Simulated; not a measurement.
# The vacancy V_F in LiF (Fm-3m) at charge 0, part 2 of 2

Wanted: the geometry of V_F at charge 0 in LiF (Fm-3m), and the states that it brings. We take a cell of 64 host atoms with 1 F taken out.

Plane-wave PAW DFT, PBEsol; relaxation and single points of a defect supercell.

So far: The starting structure; Geometry, PBEsol.

**3. Single point**

Level of this step: plane-wave PAW DFT, PBEsol; single point of a neutral defect supercell on the structure relaxed with PBEsol; PAW set soft_1.

Defect states can disperse in a cell of this size, so the energy is taken again at a 2×2×2 shifted mesh, on the relaxed structure. This run also reports how far each state near the gap is spread, and the spin density at the nuclei.

The sampling is now a 2×2×2 shifted mesh.

Input file q0_M1.point/input.yaml:

```yaml
crystal:
  checkpoint: "../q0_M1.relax.run"
  host: checkpoint
basis:
  ecutwfc: 420
  xc_grid: 2
hamiltonian:
  xc: pbesol
  pseudopotentials: { kind: paw, paw: { folder: soft_1 }, xc_functional: pbe }
kpoints:
  mp_grid: { grid: [2, 2, 2], shift: [0.5, 0.5, 0.5] }
magnetization:
  spin_polarized: true
  initial_magnetization: 1
  spin_locking: { lock_magnetization: hard }
scf:
  occupations: { method: fermi_dirac, width: 0.01 }
  max_iter: 60
output:
  forces: true
  eigenvalues: true
  charged_corrections:
    epsilon: 2.09
    static_epsilon: 9.46
    defect_position: [0.25, 0.5, 0.5]
  eigenstates: { localisation: true }
  populations: true
  efg: {}
checkpoint:
  read: "../q0_M1.relax.run"
  write: "../q0_M1.point.run"
  compress: false
  write_wavefunctions: false
  write_every: 100000
```

Started as:

```
dft run input.yaml --threads 4 --pin off --max-ram 7536MiB --backend cpu --events-out ev --progress --plain --runs-dir out
```

Numbers of over 12 decimals in the logs are rounded to 6 here.

Log:

```text
[...]
crystal.checkpoint: the structure is that of <dir>, a `relax` run, at its step 4: its result, under pbesol at a charge of 0 e; 63 atoms read, 0 with a starting moment; crystal.structure_sha256 for this input is
[...]
Crystal: 63 atoms, lattice volume = 514.534 Å³
Basis set: ecut = 420 eV, 10059 PW (Γ), exchange–correlation on 108×108×108 points (8 copies of the dense FFT grid, shifted against one another)
Bands: 220, of which v1, the nominal top of the filled ones, is band 157 counted from 1 (156 counted from 0)
Symmetry: 1 space group operations
[...]
k-points: 4 of 8 (time reversal used)
[...]
Starting moments: Σ|m| = 1 μB on 63 of 63 sites; this step starts from the density that it was given
[...]
SCF iter   6: F=-31405.312539 eV  HF=-31405.312539 eV  |F-HF|=8.73e-11  |Δ(HF+E_count)|=  9.39e-10  Δρ=1.27e-7 (↑1.23e-7 ↓1.27e-7)  dr2=1.56e-10  dr2_m=1.83e-11  M=1.000 μB ∫|m|=1.010 μB  ethr=1.00e-12  ⟨swp⟩=2.0  Hψ=2828  notcnv=0
SCF 1 converged in 6 iterations: F = -31405.312539 eV  dr2 = 1.56e-10
[...]
SCF converged after 6 iterations
Stability checked in part: among states of this total moment the steps that led to this state did not find it unstable. No probe was made; neither looks for a lower state of another moment (fixed_total_moment; see scf.lower_state_search)
Magnetization: 1.0000 μB (157.0000 up, 156.0000 down)
Absolute magnetization: 1.0101 μB (∫|ρ↑−ρ↓|, with the PAW one-centre terms)
[...]
Per-site moments (μB) at R_I (Å): [(2.216915513380615e-5, 0.825053), (0.000156398, 0.825200), (0.000308747, 0.822372), [... 60 left out ...]
Free energy (F): -31405.312539 eV
[...]
Internal energy: -31405.312539 eV  (E = F + TS)
E sigma→0 (E₀):  -31405.312539 eV
Fermi energy:    7.702392 (↑ 8.603505, ↓ 4.695155) eV
[...]
--- Forces (eV/Å), atoms counted from 1 ---
  atom   1  Li    -0.00019381     0.00482610    -0.00327729
  atom   2  Li     0.00229503     0.00269252     0.00668700
  [... 5 atoms left out ...]
  atom   8  F      0.00084992    -0.00178338    -0.00898470
  [... 3 atoms left out ...]
  atom  12  Li    -0.00076392     0.00250913    -0.00291630
  [... 1 atom left out ...]
  atom  14  F      0.00036520     0.00300193    -0.00062875
  [... 4 atoms left out ...]
  atom  19  Li    -0.00079157    -0.00299332     0.00155825
  [... 5 atoms left out ...]
  atom  25  Li    -0.01346763    -0.00767537    -0.00483907
  [... 1 atom left out ...]
  atom  27  Li     0.00082732     0.00571369     0.01362466
  atom  28  Li     0.00520295     0.00942853    -0.00634347
  [... 16 atoms left out ...]
  atom  45  F      0.00158777    -0.01246119     0.00271004
  [... 6 atoms left out ...]
  atom  52  F      0.00989837    -0.00312611    -0.00795642
  [... 3 atoms left out ...]
  atom  56  Li     0.00310919     0.00030933    -0.00518474
  [... 7 atoms left out ...]
  max |Σ_I F_I| component: 9.05e-5 eV/Å
--- PAW observables at the nuclei: V_zz in 10²¹ V/m², potentials from the cell's mean, atoms counted from 1 ---
  [... 14 lines on atoms farther from the defect left out ...]
  atom   8  F  V_zz =    -0.105648   η = 0.6798   by run symmetry: allowed
            electrostatic potential = -734.559962 V   contact ρ = 3115.054711 e/Å³   contact ρ_s (e/Å³): all electrons +0.201839, valence +0.222350
  [... 6 lines on atoms farther from the defect left out ...]
  atom  12  Li V_zz =    -0.014129   η = 0.0413   by run symmetry: allowed
[...]
atom  14  F  V_zz =    -0.103930   η = 0.8788   by run symmetry: allowed
[...]
atom  19  Li V_zz =    -0.015022   η = 0.0526   by run symmetry: allowed
[...]
atom  25  Li V_zz =    -0.015670   η = 0.1307   by run symmetry: allowed
[...]
atom  27  Li V_zz =    -0.016534   η = 0.0055   by run symmetry: allowed
[...]
atom  28  Li V_zz =    -0.015557   η = 0.0487   by run symmetry: allowed
[...]
atom  45  F  V_zz =    -0.103216   η = 0.6898   by run symmetry: allowed
[...]
atom  52  F  V_zz =    -0.107807   η = 0.7152   by run symmetry: allowed
[...]
atom  56  Li V_zz =    -0.014263   η = 0.0483   by run symmetry: allowed
[...]
--- Band table (eV; the first three rows and the last of 8) ---
[...]
[... further k-points left out ...]
--- Löwdin populations: 63 sites ---
  site symbol       q [e]    m [muB]
     0     Li      2.2214     0.0005
     1     Li      2.2228     0.0022
  [... 5 atoms left out ...]
     7      F      7.7226     0.0091
  [... 3 atoms left out ...]
    11     Li      2.2951     0.1007
  [... 1 atom left out ...]
    13      F      7.7226     0.0091
  [... 4 atoms left out ...]
    18     Li      2.2950     0.1006
  [... 5 atoms left out ...]
    24     Li      2.2962     0.1020
  [... 1 atom left out ...]
    26     Li      2.2961     0.1019
    27     Li      2.2960     0.1018
  [... 16 atoms left out ...]
    44      F      7.7226     0.0091
  [... 6 atoms left out ...]
    51      F      7.7227     0.0091
  [... 3 atoms left out ...]
    55     Li      2.2951     0.1008
  [... 7 atoms left out ...]
  spilling = 0.006656 (of n_electrons = 313.000000)
```

Run time: 61 s. Hardware: 4 threads of AMD EPYC 7B13 (Zen 3), shared host; peak memory 2.5 GiB; 3.8 min of CPU time.

Under PBEsol at a 2×2×2 shifted mesh the largest force component on this structure is 0.01 eV/Å.

States next to the filling edge at the first k-point, on the run's own zero (eigenstates.tsv). The participation number counts the atoms that a state is spread over, of 63; bands count from 0.

| spin | band | energy (eV) | occupation | participation | largest share on | share |
| --- | --- | --- | --- | --- | --- | --- |
| down | 150 | 0.612 | 1.00 | 27.1 | F63 | 0.06 |
| down | 151 | 0.707 | 1.00 | 23.8 | F38 | 0.10 |
| down | 152 | 0.708 | 1.00 | 23.8 | F38 | 0.10 |
| down | 153 | 0.731 | 1.00 | 29.5 | F13 | 0.05 |
| down | 154 | 0.780 | 1.00 | 30.8 | F46 | 0.05 |
| down | 155 | 0.780 | 1.00 | 30.7 | F54 | 0.05 |
| down | 156 | 8.604 | 0.00 | 11.3 | Li25 | 0.12 |
| down | 157 | 10.507 | 0.00 | 61.1 | F38 | 0.02 |
| down | 158 | 11.241 | 0.00 | 49.8 | Li27 | 0.04 |
| down | 159 | 11.242 | 0.00 | 50.0 | F30 | 0.04 |
| down | 160 | 11.488 | 0.00 | 54.5 | Li57 | 0.03 |
| up | 151 | 0.702 | 1.00 | 23.2 | F38 | 0.10 |
| up | 152 | 0.703 | 1.00 | 23.3 | F38 | 0.10 |
| up | 153 | 0.727 | 1.00 | 29.5 | F13 | 0.05 |
| up | 154 | 0.775 | 1.00 | 30.6 | F46 | 0.05 |
| up | 155 | 0.776 | 1.00 | 30.5 | F54 | 0.06 |
| up | 156 | 6.801 | 1.00 | 9.7 | Li25 | 0.13 |
| up | 157 | 10.406 | 0.00 | 60.0 | Li27 | 0.02 |
| up | 158 | 11.009 | 0.00 | 32.6 | Li27 | 0.06 |
| up | 159 | 11.011 | 0.00 | 32.8 | Li25 | 0.07 |
| up | 160 | 11.339 | 0.00 | 34.8 | Li27 | 0.06 |
| up | 161 | 11.493 | 0.00 | 52.2 | F23 | 0.03 |

Under PBEsol at the first k-point of a 2×2×2 shifted mesh, the highest filled state is spin up, spread over 10 of 63 atoms, and the lowest empty one, 1.80 eV above it, is spin down, spread over 11 of 63 atoms.

Löwdin populations of the atoms near the centre, and their excess over far atoms of the same element, which can also hold differences between inequivalent host sites (the log counts sites from 0):

```
atom  distance from the centre (Å)  electrons  excess
Li25                          2.04      2.296   0.074
Li27                          2.04      2.296   0.074
Li12                          2.05      2.295   0.073
Li28                          2.05      2.296   0.074
Li19                          2.05      2.295   0.073
Li56                          2.05      2.295   0.073
  F8                          2.84      7.723   0.003
 F45                          2.84      7.723   0.003
```

The atoms' spheres hold 0.19 of the 1 μB, none over 0.02 μB.

Isotropic hyperfine couplings from the contact spin densities (Fermi contact term with core polarisation, no dipolar part), the largest:

```
atom  isotope  distance from the centre (Å)  contact spin density (e/Å³)  A (MHz)
 F31      19F                          2.85                        0.204    126.9
 F29      19F                          2.85                        0.203    126.8
 F16      19F                          2.84                        0.203    126.6
 F30      19F                          2.85                        0.203    126.5
 F21      19F                          2.84                        0.203    126.5
 F52      19F                          2.84                        0.203    126.4
 F14      19F                          2.84                        0.203    126.3
 F61      19F                          2.85                        0.203    126.3
 F45      19F                          2.84                        0.202    126.1
 F24      19F                          2.85                        0.202    126.0
```

**4. Summary of results**

```yaml
charge: 0
total_moment: 1.00 μB, locked in the input
energy_gained_in_the_first_finished_relaxation_of_this_state_as_set_up: 0.43 eV, from the randomly displaced start
largest_displacement_from_the_ideal_sites: 0.05 Å
atoms_nearest_to_the_centre: Li 2.04, Li 2.04, Li 2.05, Li 2.05, Li 2.05, Li 2.05 Å
highest_filled_state_at_the_first_k_point: spin up, spread over 10 of 63 atoms
lowest_empty_state_at_the_first_k_point: 1.80 eV above it, spin down, spread over 11 of 63 atoms
largest_contact_hyperfine_coupling: 127 MHz (19F, F31)
```

What this shows: At charge 0 the cell relaxes by 0.43 eV from its start (a figure that depends in part on that start) in its first finished relaxation; after the last one (PBEsol) atoms stand up to 0.05 Å from the ideal sites; at the first k-point the highest filled state is spread over 10 of 63 atoms and the lowest empty one lies 1.80 eV above it. place-levels (PBEsol) holds charge 0 at 1 μB, and puts (+1/0) at 6.08 eV and (0/−1) at 7.42 eV above the valence top, with a gap of 9.06 eV. The energy fell by 0.426 eV from the randomly displaced start; against the sites as typed, Li19 ends farthest off, by 0.05 Å, once the mean shift is taken out. What this leaves open: the images are only 8.0 Å apart; PBEsol makes the gap too small and tends to spread out bound carriers.

[Logs are printed without paths, hosts, clocks, repeated set-up lines and the standing remarks that a program may print on its own settings, such as how far it seeks lower states.]

[Hosts, paths, dates, database ids (printed as entryN), source tags and the programs' standing remarks are cut or masked in the printed files.]

[A defect's name tells the site on which it was built; relaxed atoms can leave that site.]

[For some hosts the program warned that the k-mesh of the response run may be too coarse for force constants and the static dielectric constant; such warnings are not shown here.]
